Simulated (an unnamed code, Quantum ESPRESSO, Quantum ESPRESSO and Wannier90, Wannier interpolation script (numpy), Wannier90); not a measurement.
**TaSe2: spin Hall conductivity from Wannier functions**

Wanted: a Wannier model of TaSe2 with spin–orbit coupling and its spin Hall conductivity.

Method: PBE, plane waves, spinors with spin–orbit coupling; Wannier interpolation, in Quantum ESPRESSO and Wannier90.

Most raw output is cut from this account.

## Step 1: The starting structure

It takes space group P-3m1 (No. 164, trigonal). The conventional cell has a = 3.510 Å, b = 3.510 Å, c = 6.600 Å, α = 90.00°, β = 90.00°, γ = 120.00°. Nearest to Ta lie 6 Se at 2.60 Å. Nearest to Se lie 3 Ta at 2.60 Å. Farther neighbours and most contacts between anions are not listed.

The cell is taken from the Materials Project. The cell comes from a database of computed structures and need not be a phase that has been made.

## Step 2: Self-consistent run

A spin Hall current needs spin–orbit coupling here, so the states are spinors from the start. The run fixes the density and the energy scale for the windows of the Wannier step.

scf.in reads:

```
&control
  calculation = 'scf', prefix = 'w', outdir = './tmp', pseudo_dir = './pseudo'
/
&system
  ibrav = 0, nat = 3, ntyp = 2
  ecutwfc = 58
  occupations = 'smearing', smearing = 'fd', degauss = 0.003675
  nbnd = 59
  noncolin = .true., lspinorb = .true.
/
&electrons
  conv_thr = 1e-09, mixing_beta = 0.4, mixing_mode = 'plain', electron_maxstep = 100
/
CELL_PARAMETERS angstrom
 3.50984768 0.00000000 0.00000000
 -1.75492384 3.03961725 0.00000000
 0.00000000 0.00000000 6.59959885
ATOMIC_SPECIES
 Ta 1.0 Ta.upf
 Se 1.0 Se.upf
ATOMIC_POSITIONS crystal
 Ta 0.00000000 0.00000000 0.00000000
 Se 0.66666667 0.33333333 0.75339273
 Se 0.33333333 0.66666667 0.24660727
K_POINTS automatic
 9 9 4 0 0 0
```

On the command line:

```console
$ OMP_NUM_THREADS=1 mpirun -n 4 pw.x -nk 4 -in scf.in > scf.out
```

Run time: 80 s. Hardware: 4 MPI ranks of Arm Neoverse V2, shared host; 5.3 min of CPU time.

Read from the output:

```yaml
fermi_energy: 11.08 eV
```

The run, held to time reversal, converged; its Fermi energy lies at 11.08 eV on this program's zero.

## Step 3: Reference path

A path that lies mostly off the mesh serves as the test of the interpolation.

bands.in reads:

```
&control
  calculation = 'bands', prefix = 'w', outdir = './tmp', pseudo_dir = './pseudo', verbosity = 'low'
/
&system
  ibrav = 0, nat = 3, ntyp = 2
  ecutwfc = 58
  occupations = 'smearing', smearing = 'fd', degauss = 0.003675
  nbnd = 59
  noncolin = .true., lspinorb = .true.
/
&electrons
  conv_thr = 1e-09, mixing_beta = 0.4, mixing_mode = 'plain', electron_maxstep = 100, diago_full_acc = .true.
/
CELL_PARAMETERS angstrom
 3.50984768 0.00000000 0.00000000
 -1.75492384 3.03961725 0.00000000
 0.00000000 0.00000000 6.59959885
ATOMIC_SPECIES
 Ta 1.0 Ta.upf
 Se 1.0 Se.upf
ATOMIC_POSITIONS crystal
 Ta 0.00000000 0.00000000 0.00000000
 Se 0.66666667 0.33333333 0.75339273
 Se 0.33333333 0.66666667 0.24660727
K_POINTS crystal_b
6
 0.00000000 0.00000000 0.00000000 10
 0.50000000 -0.00000000 0.00000000 10
 0.33333333 0.33333333 0.00000000 10
 0.00000000 0.00000000 0.00000000 10
 0.00000000 0.00000000 0.50000000 10
 0.50000000 -0.00000000 0.50000000 10
```

On the command line:

```console
$ OMP_NUM_THREADS=1 mpirun -n 4 pw.x -nk 4 -in bands.in > bands.out
```

Run time: 74 s. Hardware: 4 MPI ranks.

## Step 4: States on the Wannier mesh

This interface needs every point of a uniform mesh, without symmetry, and many empty states for the outer window.

nscf.in reads:

```
&control
  calculation = 'nscf', prefix = 'w', outdir = './tmp', pseudo_dir = './pseudo', verbosity = 'low'
/
&system
  ibrav = 0, nat = 3, ntyp = 2
  ecutwfc = 58
  occupations = 'smearing', smearing = 'fd', degauss = 0.003675
  nbnd = 72
  noncolin = .true., lspinorb = .true.
  nosym = .true., noinv = .true.
/
&electrons
  conv_thr = 1e-09, mixing_beta = 0.4, mixing_mode = 'plain', electron_maxstep = 100, diago_full_acc = .true.
/
CELL_PARAMETERS angstrom
 3.50984768 0.00000000 0.00000000
 -1.75492384 3.03961725 0.00000000
 0.00000000 0.00000000 6.59959885
ATOMIC_SPECIES
 Ta 1.0 Ta.upf
 Se 1.0 Se.upf
ATOMIC_POSITIONS crystal
 Ta 0.00000000 0.00000000 0.00000000
 Se 0.66666667 0.33333333 0.75339273
 Se 0.33333333 0.66666667 0.24660727
K_POINTS crystal
75
 0.0000000000 0.0000000000 0.0000000000 0.01333333
 0.0000000000 0.0000000000 0.3333333333 0.01333333
 0.0000000000 0.0000000000 0.6666666667 0.01333333
 ... (the rest of the uniform mesh)
```

On the command line:

```console
$ OMP_NUM_THREADS=1 mpirun -n 4 pw.x -nk 4 -in nscf.in > nscf.out
```

Elapsed: 2.5 min, on 4 MPI ranks.

## Step 5: Overlaps, projections and spin matrices

Overlaps between neighbouring points give spreads and the position operator; the spin matrices serve the spin current.

pw2wan.in reads:

```
&inputpp
  outdir = './tmp', prefix = 'w', seedname = 'w'
  write_mmn = .true., write_amn = .true., write_spn = .true., spn_formatted = .true.
/
```

On the command line:

```console
$ OMP_NUM_THREADS=1 mpirun -n 4 pw2wannier90.x -in pw2wan.in > pw2wannier90.out
```

Wall time 25 s (4 MPI ranks); 99 s of CPU time.

## Step 6: Wannier90

The subspace is chosen for smoothness across the zone with the frozen states kept; with no localisation steps the functions are the projections of the trial orbitals on that subspace.

w.win reads:

```
num_wann = 28
num_bands = 44
exclude_bands = 1-28
dis_win_max = 23.23
dis_froz_max = 14.08
dis_num_iter = 100
dis_conv_tol = 1e-7
dis_mix_ratio = 0.8
num_iter = 0
conv_tol = 1e-6
conv_window = 4
num_print_cycles = 50
guiding_centres = true
spinors = true
spn_formatted = true
write_u_matrices = true
begin projections
f=0.000000,0.000000,0.000000:s;d
f=0.666667,0.333333,0.753393:s;p
f=0.333333,0.666667,0.246607:s;p
end projections
begin unit_cell_cart
ang
 3.50984768 0.00000000 0.00000000
 -1.75492384 3.03961725 0.00000000
 0.00000000 0.00000000 6.59959885
end unit_cell_cart
begin atoms_frac
Ta 0.00000000 0.00000000 0.00000000
Se 0.66666667 0.33333333 0.75339273
Se 0.33333333 0.66666667 0.24660727
end atoms_frac
mp_grid = 5 5 3
begin kpoints
 0.0000000000 0.0000000000 0.0000000000
 0.0000000000 0.0000000000 0.3333333333
 0.0000000000 0.0000000000 0.6666666667
 ... (the rest of the uniform mesh)
end kpoints
```

On the command line:

```console
$ OMP_NUM_THREADS=1 mpirun -n 4 wannier90.x w > wannier90.out
```

This step gave:

- gauge-invariant spread: 40.58 Å²
- diagonal spread: 0.02851 Å²
- off-diagonal spread: 11.13 Å²
- total spread: 51.73 Å²

## Step 7: Check of the interpolation

Before any sum the model is held against the path.

w.win reads:

```
(the same file with)
geninterp = true
```

On the command line:

```console
$ OMP_NUM_THREADS=1 postw90.x w > geninterp.out
```

Wannier model against the run's bands. Electronic bands along the path, in eV, zero at the Fermi level; # counts the bands kept:

| point | #9 | #10 | #11 | #12 | #13 | #14 | #15 | #16 |
| --- | --- | --- | --- | --- | --- | --- | --- | --- |
| Γ | -0.30 | -0.30 | -0.15 | -0.15 | 0.02 | 0.02 | 0.18 | 0.18 |
| halfway | -1.78 | -1.78 | -1.48 | -1.48 | -0.47 | -0.47 | 1.30 | 1.30 |
| M | -2.99 | -2.99 | -1.64 | -1.64 | -0.85 | -0.85 | 1.97 | 1.97 |
| halfway | -3.40 | -3.40 | -2.80 | -2.80 | 0.37 | 0.37 | 1.90 | 1.90 |
| K | -3.43 | -3.43 | -3.11 | -3.11 | 1.28 | 1.28 | 1.69 | 1.69 |
| halfway | -2.79 | -2.79 | -1.65 | -1.65 | 0.13 | 0.13 | 1.09 | 1.09 |
| Γ | -0.30 | -0.30 | -0.15 | -0.15 | 0.02 | 0.02 | 0.18 | 0.18 |
| halfway | -0.40 | -0.40 | -0.02 | -0.02 | 0.07 | 0.07 | 0.17 | 0.17 |
| A | -0.44 | -0.44 | -0.07 | -0.07 | 0.09 | 0.09 | 0.17 | 0.17 |
| halfway | -2.25 | -2.25 | -1.54 | -1.54 | -0.40 | -0.40 | 1.57 | 1.57 |
| L | -2.18 | -2.18 | -1.42 | -1.42 | -1.16 | -1.16 | 1.95 | 1.95 |

The same for DFT:

| point | #9 | #10 | #11 | #12 | #13 | #14 | #15 | #16 |
| --- | --- | --- | --- | --- | --- | --- | --- | --- |
| Γ | -0.30 | -0.30 | -0.15 | -0.15 | 0.02 | 0.02 | 0.18 | 0.18 |
| M | -3.09 | -3.09 | -1.67 | -1.67 | -0.85 | -0.85 | 2.04 | 2.04 |
| K | -3.38 | -3.38 | -3.11 | -3.11 | 1.21 | 1.21 | 1.63 | 1.63 |
| Γ | -0.30 | -0.30 | -0.15 | -0.15 | 0.02 | 0.02 | 0.18 | 0.18 |
| A | -0.44 | -0.44 | -0.07 | -0.07 | 0.09 | 0.09 | 0.17 | 0.17 |
| L | -2.27 | -2.27 | -1.44 | -1.44 | -1.14 | -1.14 | 2.04 | 2.04 |

This step gave:

```yaml
miss_along_the_path_near_the_fermi_energy_r_m_s: 0.0178 eV
miss_along_the_path_near_the_fermi_energy_largest: 0.0741 eV
```

## Step 8: Berry-phase sums

Now the model is summed over the zone. Several meshes show the convergence; the finer ones use the symmetry of the state to skip equivalent points.

A script takes Wannier90's subspace and gauge as they are, with no iterations of its own, and reads the exact spin matrices. Pairs of states closer than 0.02 eV are damped in the spin and orbital sums (the key broadening serves the optics alone). Meshes are rounded to multiples of the Wannier mesh, and the results are averaged over the point group, which imposes its zeros and equalities. 

berry.in reads:

```
seed = w
model = wannier90
reduce_mesh = true
fermi_energy = 11.07779
temperature = 300
threads = 4
electrons = 17
meshes = 30 30 18  65 65 39  95 95 57
outer_window = -3.81 23.23
frozen_window = -3.81 14.08
broadening = 0.05
```

On the command line:

```console
$ python berry.py berry.in
```

Wall time 33 s (4 threads); peak memory 0.3 GiB.

Counting electrons on the dense mesh moves the Fermi energy by +26 meV from the typed one; the mesh and smearing of the self-consistent run and the miss of the model all enter. All sums of the script use the moved value.

The model follows the run's bands within 1.5 eV of the Fermi energy to 18 meV r.m.s. and 74 meV at worst, inside the 50 and 400 meV that were set as limits.

On the meshes from coarse to fine the spin Hall component z:xy at 300 K reads -218, -146 and -170 (hbar/e) S/cm. The last step changes it by about 14 %, so the sum is not converged.

T = 300 K, mesh [95, 95, 57]. Table of spin Hall conductivity by shift of the Fermi energy, zero at the neutral filling; values in (hbar/e) S/cm:

| shift of the Fermi energy (eV) | z:xy | x:yz | y:zx |
| --- | --- | --- | --- |
| -1.50 | 152 | 16.9 | -8.4 |
| -1.35 | 163 | 20.6 | -5.1 |
| -1.20 | 151 | 2.5 | -15.1 |
| -1.05 | 121 | -28.2 | -32.6 |
| -0.95 | 102 | -41.3 | -38.6 |
| -0.80 | 75.7 | -46.9 | -39.1 |
| -0.65 | 36.2 | -48.4 | -38.3 |
| -0.50 | -52.8 | -49.1 | -38.6 |
| -0.35 | -167 | -48.1 | -39.6 |
| -0.20 | -227 | -53.2 | -46.6 |
| -0.05 | -194 | -64.5 | -61.3 |
| 0.00 | -170 | -71.5 | -71.3 |
| 0.05 | -183 | -76.9 | -79.1 |
| 0.20 | -94.3 | -65.1 | -67.1 |
| 0.35 | -87.7 | -38.7 | -34.9 |
| 0.50 | -221 | -31.3 | -34 |
| 0.65 | -237 | -26.1 | -36.6 |
| 0.80 | -194 | -32.9 | -52.3 |
| 0.95 | -235 | -55.5 | -77 |
| 1.05 | -270 | -81.6 | -96 |
| 1.20 | -260 | -109 | -120 |
| 1.35 | -149 | -119 | -124 |
| 1.50 | -202 | -115 | -107 |

Lorentzian half width 0.05 eV; sound only where both levels lie in the frozen window. Interband conductivity against photon energy:

| photon energy (eV) | Re xx = Re yy (S/cm) | Re zz (S/cm) |
| --- | --- | --- |
| 0.0000 | 297 | 48 |
| 0.2500 | 685 | 63 |
| 0.5000 | 1160 | 94 |
| 0.7500 | 2136 | 164 |
| 1.0000 | 3142 | 339 |
| 1.2500 | 2998 | 471 |
| 1.5000 | 1925 | 623 |
| 1.7500 | 1439 | 673 |
| 2.0000 | 1229 | 837 |
| 2.2500 | 1223 | 953 |
| 2.5000 | 1377 | 1083 |
| 2.7500 | 1383 | 1125 |
| 3.0000 | 1502 | 1090 |
| 3.2500 | 1912 | 1204 |
| 3.5000 | 2463 | 1624 |
| 3.7500 | 2583 | 2470 |
| 4.0000 | 2767 | 3657 |
| 4.2500 | 3374 | 4329 |
| 4.5000 | 4137 | 5140 |
| 4.7500 | 4997 | 6077 |
| 5.0000 | 6093 | 6803 |
| 5.2500 | 6174 | 6211 |
| 5.5000 | 6763 | 5863 |
| 5.7500 | 7165 | 6679 |
| 6.0000 | 7272 | 7015 |

## Step 9: Spin Hall conductivity by postw90

postw90 gives one component by its own formula, as a check of size and sign.

w.win reads:

```
(the same file with)
berry = true
berry_task = shc
shc_method = qiao
berry_kmesh = 25 25 15
shc_alpha = 1
shc_beta = 2
shc_gamma = 3
kubo_adpt_smr = false
kubo_smr_fixed_en_width = 0.1
fermi_energy_min = 10.0778
fermi_energy_max = 12.0778
fermi_energy_step = 0.1
```

On the command line:

```console
$ OMP_NUM_THREADS=1 mpirun -n 4 postw90.x w > shc.out
```

T = 0 K, mesh [25, 25, 15]. Spin Hall conductivity, z:xy against shift of the Fermi energy, zero at the Fermi energy typed for the model:

| shift of the Fermi energy (eV) | spin Hall conductivity, z:xy ((hbar/e) S/cm) |
| --- | --- |
| -1.000 | 134 |
| -0.900 | 80.4 |
| -0.800 | 55.3 |
| -0.700 | 9.4 |
| -0.600 | -45.6 |
| -0.500 | -28.4 |
| -0.400 | -49.6 |
| -0.300 | -237 |
| -0.200 | -238 |
| -0.100 | -250 |
| 0.000 | -15.9 |
| 0.100 | -253 |
| 0.200 | -202 |
| 0.300 | -41.9 |
| 0.400 | -152 |
| 0.500 | -216 |
| 0.600 | -245 |
| 0.700 | -237 |
| 0.800 | -187 |
| 0.900 | -174 |
| 1.000 | -220 |

The scan is centred on the Fermi energy typed for the model. At zero temperature and on this coarse mesh it is a rough check: at zero shift it gives -15.9, and the dense sum at 300 K gave -170 for this component, at a Fermi energy moved by +26 meV. The two also damp close pairs of states differently (0.1 and 0.02 eV), which matters where spin–orbit splittings are that small.

## Step 10: Results

| Property | Result |
| --- | --- |
| spin Hall conductivity z:xy (spin:current,field) at 300 K | -170 (hbar/e) S/cm |
| Wannier functions | 28, miss along the path 18 meV r.m.s. near the Fermi energy |

The spin Hall conductivity z:xy is -170 (hbar/e) S/cm (in doubt, see below). In doubt: the spin Hall value (not converged in the mesh). Only the intrinsic part is computed; wherever there are carriers, scattering adds side-jump and skew parts of either sign. The cell comes from a database of computed structures and need not be a phase that has been made.

[Logs and program files are shortened in this print: banners, set-up blocks, solver, clock and traceback lines can be left out without a mark of their own.]

[Logs are printed without paths, hosts, clocks, repeated set-up lines and the standing remarks that a program may print on its own settings, such as how far it seeks lower states.]

[Hosts, paths, dates, database ids (printed as entryN), source tags and the programs' standing remarks are cut or masked in the printed files.]

[Where a cell is said to come from a database of computed structures, the database is the Materials Project.]

[Lattice constants of own cells that a recipe calls measured were typed without a cited source.]

[This study's Quantum ESPRESSO runs used version 7.5.]
